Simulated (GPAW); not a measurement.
# A GW run on CdTe (F-43m) in GPAW, with inputs changed

A base run on CdTe (F-43m), then changed inputs.

Calculated with GPAW 26.7.0; LDA and many-body steps on it, plane waves.

The database entry behind the starting cell differs from later determinations by our own check (an axis about 1.1 % short against later determinations), so it need not match the best structure at ambient conditions.

**1. The starting structure**

The structure is cubic, space group F-43m (No. 216). Conventional cell: a = 6.410 Å, b = 6.410 Å, c = 6.410 Å, α = 90.00°, β = 90.00°, γ = 90.00°. Nearest to Cd lie 4 Te at 2.78 Å. Nearest to Te lie 4 Cd at 2.78 Å. Farther neighbours and most contacts between anions are not listed.

Coordinates:

```xyz
2
Lattice="0.0000 3.2050 3.2050 3.2050 0.0000 3.2050 3.2050 3.2050 0.0000" Properties=species:S:1:pos:R:3 pbc="T T T"
Cd    0.0000    0.0000    0.0000
Te    1.6025    1.6025    1.6025
```

The cell and positions come from the Crystallography Open Database and are kept as given unless a step says otherwise. Spin-orbit coupling is left out unless a step names it.

**2. Base**

This step: GPAW 26.7.0; G0W0 on LDA, plane waves, PAW.

G0W0 replaces the xc potential by the self-energy, built once from these orbitals. Only a window of levels is corrected, while the sums run over the empty bands that the input names.

The input, run.py:

```python
import json
import numpy as np
from gpaw.mpi import world
from gpaw.response.g0w0 import G0W0

gw = G0W0('full.gpw',
    filename='gw',
    kpts=[0],
    bands=(7, 11),
    ecut=150,
    nbands=274,
    integrate_gamma='WS',
    mpa={'npoles': 4, 'wrange': [0, 40], 'varpi': 20.0, 'eta0': 0.01, 'eta_rest': 1.0, 'alpha': 1})
gw.calculate()
res = {mode: {k: v for k, v in r.items() if k != 'sigma_eskwn'}
       for mode, r in gw.all_results.items()}

if world.rank == 0:
    with open('result.json', 'w') as f:
        json.dump(res, f, default=lambda x: x.tolist())
```

Command:

```bash
mpirun -n 4 gpaw python run.py
```

Numbers of over 12 decimals in the logs are rounded to 6 here.

Log:

```text
Using integrator: PointIntegrator
FrequencyGridDescriptor(from 0.000+0.010j to 40.000+20.000j eV, 8 points)
Nonperiodic BCs:  [False False False]
Using integrator: PointIntegrator
FrequencyGridDescriptor(from 0.000+0.010j to 40.000+20.000j eV, 8 points)
Nonperiodic BCs:  [False False False]
  ___  _ _ _
 |   || | | |
 | | || | | |
 |__ ||_____|
 |___|

BZ k-points: Symmetries present (total): 24

  [... matrices ...]
64 k-points: 4 x 4 x 4 Monkhorst-Pack grid + [1/8,1/8,1/8]
8 k-points in the irreducible part of the Brillouin zone
       k-points in crystal coordinates                weights
   0:     0.00000000    0.00000000    0.00000000          1/64
   1:     0.25000000    0.25000000    0.00000000          6/64
   2:     0.25000000    0.25000000    0.25000000          8/64
   3:     0.50000000    0.25000000   -0.25000000          6/64
   4:     0.50000000    0.25000000    0.25000000         12/64
   5:     0.50000000    0.50000000    0.00000000          3/64
   6:     0.50000000    0.50000000    0.25000000         24/64
   7:     0.50000000    0.50000000    0.50000000          4/64

Distributing spins, k-points and bands (1 x 1 x 4) over 4 processes
Number of blocks: 1

Quasi particle states:
k-points (IBZ indices): [0]
Band range: (7, 11)
  [... matrices ...]
Computational parameters:
Plane wave cut-off: 150 eV
Number of bands: 274
Coulomb cutoff: None
Broadening: 0.1 eV

fxc modes: GW
Kernel: RPA
Using multipole approximation:
  Number of poles: 4
  Energy range: Re(E[-1]) = 1.470 Hartree
  Imaginary range: Im(E[-1]) = 0.735 Hartree
  Imaginary shift: Im(E[1]) = 0.037 Hartree
  Imaginary Origin shift: Im(E[0])= 0.000 Hartree
Summing all q:

Calculating screened Coulomb potential
No Coulomb truncation
FrequencyGridDescriptor(from 0.000+0.010j to 40.000+20.000j eV, 8 points)
Removing empty qpoint cache files...

Calculating chi0 body with:
    Ground state adapter containing:
    Number of spins: 1
    Number of kpoints: 64
    Number of irreducible kpoints: 8
    Number of completely occupied states: 9
    Number of partially occupied states: 9
    Occupied states memory: 1.8984375 M / cpu

    Linear response parametrization:
    q_c: [0.0, 0.0, 0.0]
    Number of frequency points: 8
    Planewave cutoff: 150.0
    Number of bands: 274
    Number of planewaves: 283
    Broadening (eta): 1e-06
    comm.size: 4
    kncomm.size: 4
    blockcomm.size: 1

    Memory estimate of potentially large arrays:
        chi0_wGG: 9.776489 M / cpu
Integrating chi0 body.

Symmetries of q_c:
    Direct symmetries (Uq -> q): 24
    Indirect symmetries (TUq -> q): 24
In total 48 allowed symmetries.

  [... matrices ...]
8 groups of equivalent kpoints. 87.5% reduction.

Integral kind: response function
Integrating chi0 head and wings.

Symmetries of q_c:
    Direct symmetries (Uq -> q): 24
    Indirect symmetries (TUq -> q): 24
In total 48 allowed symmetries.

  [... matrices ...]
8 groups of equivalent kpoints. 87.5% reduction.

Integral kind: response function wings

Calculating chi0 body with:
    Ground state adapter containing:
    Number of spins: 1
    Number of kpoints: 64
    Number of irreducible kpoints: 8
    Number of completely occupied states: 9
    Number of partially occupied states: 9
    Occupied states memory: 1.8984375 M / cpu

    Linear response parametrization:
[... the further q-points ...]

Results:
f:      Occupation numbers
eps:     KS-eigenvalues [eV]
vxc:     KS vxc [eV]
exx:     Exact exchange [eV]
sigma:   Self-energies [eV]
dsigma:  Self-energy derivatives
Z:       Renormalization factors
qp:      QP-energies [eV]

k-point 0 (0): (0.000, 0.000, 0.000)                GW
band       f     eps     vxc     exx   sigma  dsigma       Z      qp
                                                                   GW
   7   1.000   3.777 -16.571 -18.178   1.259  -0.289   0.776   3.508
   8   1.000   3.777 -16.571 -18.178   1.259  -0.289   0.776   3.508
   9   0.000   4.385 -13.972  -9.625  -3.499  -0.258   0.795   5.059
  10   0.000   8.267 -11.406  -6.804  -4.119  -0.281   0.781   8.644
```

Run time: 8.7 min. Hardware: 4 MPI ranks of AMD EPYC 7571, shared host; peak memory 1.7 GiB; 34 min of CPU time.

Numbers from this step:

| Property | Result |
| --- | --- |
| G0W0 gap on the points computed | 1.551 eV |
| least direct G0W0 gap on the computed points | 1.551 eV |
| Z at the valence top | 0.7758 |
| Z at the conduction bottom | 0.7951 |
| starting gap on the mesh | 0.6080 eV |
| k of the valence top | 0, 0, 0 |
| k of the conduction bottom | 0, 0, 0 |

The gap on the mesh goes from 0.61 eV to 1.55 eV, a correction of +0.94 eV.

**3. Number of poles**

run.py: that of step 2 with these lines changed.

```diff
@@ -12,3 +12,3 @@
     integrate_gamma='WS',
-    mpa={'npoles': 4, 'wrange': [0, 40], 'varpi': 20.0, 'eta0': 0.01, 'eta_rest': 1.0, 'alpha': 1})
+    mpa={'npoles': 8, 'wrange': [0, 30], 'varpi': 20.0, 'eta0': 0.01, 'eta_rest': 1.0, 'alpha': 1})
 gw.calculate()
```

Command:

```bash
mpirun -n 4 gpaw python run.py
```

Log:

```text
Using integrator: PointIntegrator
FrequencyGridDescriptor(from 0.000+0.010j to 30.000+20.000j eV, 16 points)
Nonperiodic BCs:  [False False False]
Using integrator: PointIntegrator
FrequencyGridDescriptor(from 0.000+0.010j to 30.000+20.000j eV, 16 points)
Nonperiodic BCs:  [False False False]
  ___  _ _ _
 |   || | | |
 | | || | | |
 |__ ||_____|
 |___|

BZ k-points: Symmetries present (total): 24

  [... matrices ...]
64 k-points: 4 x 4 x 4 Monkhorst-Pack grid + [1/8,1/8,1/8]
8 k-points in the irreducible part of the Brillouin zone
       k-points in crystal coordinates                weights
   0:     0.00000000    0.00000000    0.00000000          1/64
   1:     0.25000000    0.25000000    0.00000000          6/64
   2:     0.25000000    0.25000000    0.25000000          8/64
[...]
6:     0.50000000    0.50000000    0.25000000         24/64
   7:     0.50000000    0.50000000    0.50000000          4/64

Distributing spins, k-points and bands (1 x 1 x 4) over 4 processes
Number of blocks: 1

Quasi particle states:
k-points (IBZ indices): [0]
Band range: (7, 11)
  [... matrices ...]
Computational parameters:
Plane wave cut-off: 150 eV
Number of bands: 274
Coulomb cutoff: None
Broadening: 0.1 eV

fxc modes: GW
Kernel: RPA
Using multipole approximation:
  Number of poles: 8
  Energy range: Re(E[-1]) = 1.102 Hartree
  Imaginary range: Im(E[-1]) = 0.735 Hartree
  Imaginary shift: Im(E[1]) = 0.037 Hartree
  Imaginary Origin shift: Im(E[0])= 0.000 Hartree
Summing all q:

Calculating screened Coulomb potential
No Coulomb truncation
FrequencyGridDescriptor(from 0.000+0.010j to 30.000+20.000j eV, 16 points)
Removing empty qpoint cache files...

Calculating chi0 body with:
    Ground state adapter containing:
    Number of spins: 1
    Number of kpoints: 64
    Number of irreducible kpoints: 8
    Number of completely occupied states: 9
    Number of partially occupied states: 9
    Occupied states memory: 1.8984375 M / cpu

    Linear response parametrization:
    q_c: [0.0, 0.0, 0.0]
    Number of frequency points: 16
    Planewave cutoff: 150.0
    Number of bands: 274
    Number of planewaves: 283
    Broadening (eta): 1e-06
    comm.size: 4
    kncomm.size: 4
    blockcomm.size: 1

    Memory estimate of potentially large arrays:
        chi0_wGG: 19.552978515625 M / cpu
Integrating chi0 body.

Symmetries of q_c:
    Direct symmetries (Uq -> q): 24
    Indirect symmetries (TUq -> q): 24
In total 48 allowed symmetries.

  [... matrices ...]
8 groups of equivalent kpoints. 87.5% reduction.

Integral kind: response function
Integrating chi0 head and wings.

Symmetries of q_c:
    Direct symmetries (Uq -> q): 24
    Indirect symmetries (TUq -> q): 24
In total 48 allowed symmetries.

  [... matrices ...]
8 groups of equivalent kpoints. 87.5% reduction.

Integral kind: response function wings

Calculating chi0 body with:
    Ground state adapter containing:
    Number of spins: 1
    Number of kpoints: 64
    Number of irreducible kpoints: 8
    Number of completely occupied states: 9
    Number of partially occupied states: 9
    Occupied states memory: 1.8984375 M / cpu

    Linear response parametrization:
[... the further q-points ...]

Results:
f:      Occupation numbers
eps:     KS-eigenvalues [eV]
vxc:     KS vxc [eV]
exx:     Exact exchange [eV]
sigma:   Self-energies [eV]
dsigma:  Self-energy derivatives
Z:       Renormalization factors
qp:      QP-energies [eV]

k-point 0 (0): (0.000, 0.000, 0.000)                GW
band       f     eps     vxc     exx   sigma  dsigma       Z      qp
                                                                   GW
   7   1.000   3.777 -16.571 -18.178   1.293  -0.334   0.749   3.543
   8   1.000   3.777 -16.571 -18.178   1.293  -0.334   0.749   3.543
   9   0.000   4.385 -13.972  -9.625  -3.474  -0.296   0.771   5.058
  10   0.000   8.267 -11.406  -6.804  -4.095  -0.329   0.752   8.649
```

Wall time 13 min (4 MPI ranks); peak memory 3.2 GiB.

Numbers from this step:

```yaml
g0w0_gap_on_the_points_computed: 1.515 eV
least_direct_g0w0_gap_on_the_computed_points: 1.515 eV
z_at_the_valence_top: 0.7495
z_at_the_conduction_bottom: 0.7713
starting_gap_on_the_mesh: 0.6080 eV
k_of_the_valence_top: 0, 0, 0
k_of_the_conduction_bottom: 0, 0, 0
```

Against G0W0 in GPAW (4×4×4 mesh, 274 bands, screening to 150 eV, multipole), the gap moves by −0.036 eV.

**4. The runs together**

Times are wall times on 4 MPI ranks of AMD EPYC 7571, shared host. The host was busy with other work, so they are no guide to cost.

| run | mesh | bands | screening cutoff (eV) | DFT gap (eV) | gap on the mesh (eV) | direct (eV) | time |
| --- | --- | --- | --- | --- | --- | --- | --- |
| base | 4×4×4 | 274 | 150 | 0.608 | 1.551 | 1.551 | 8.7 min |
| number of poles | 4×4×4 | 274 | 150 | 0.608 | 1.515 | 1.515 | 13 min |

**5. Outcome**

```yaml
base: 1.551 eV
number_of_poles: 1.515 eV
known_limits: not at the basis limit; no spin-orbit coupling; coarse k mesh
```

What this shows: Number of poles: −0.036 eV against base. Bands and cutoff are finite, so the gap is not at the basis limit. The miss can reach some tenths of an eV and take either sign; the mesh is an error of its own. These stock PAW sets were not made for GW; the filled d or f shell of Te lies in the frozen core, which bears on start and correction. In the G0W0 runs levels were corrected at 1 k point alone, so a gap called «on the mesh» is the least over those, and an edge elsewhere would be missed. The 4×4×4 mesh is coarse for this cell, which bears on the long-range parts of exchange and screening. The many-body steps are scalar-relativistic: spin-orbit coupling is not in them.

[Paths, hosts, dates, memory and timing lines, banners, echoed tables and standing remarks are left out of the program output.]

[Logs are printed without paths, hosts, clocks, repeated set-up lines and the standing remarks that a program may print on its own settings, such as how far it seeks lower states.]

[Runs of the session that timed out or met a known fault of the program may be left out.]

[Hosts, paths, dates, database ids (printed as entryN), source tags and the programs' standing remarks are cut or masked in the printed files.]
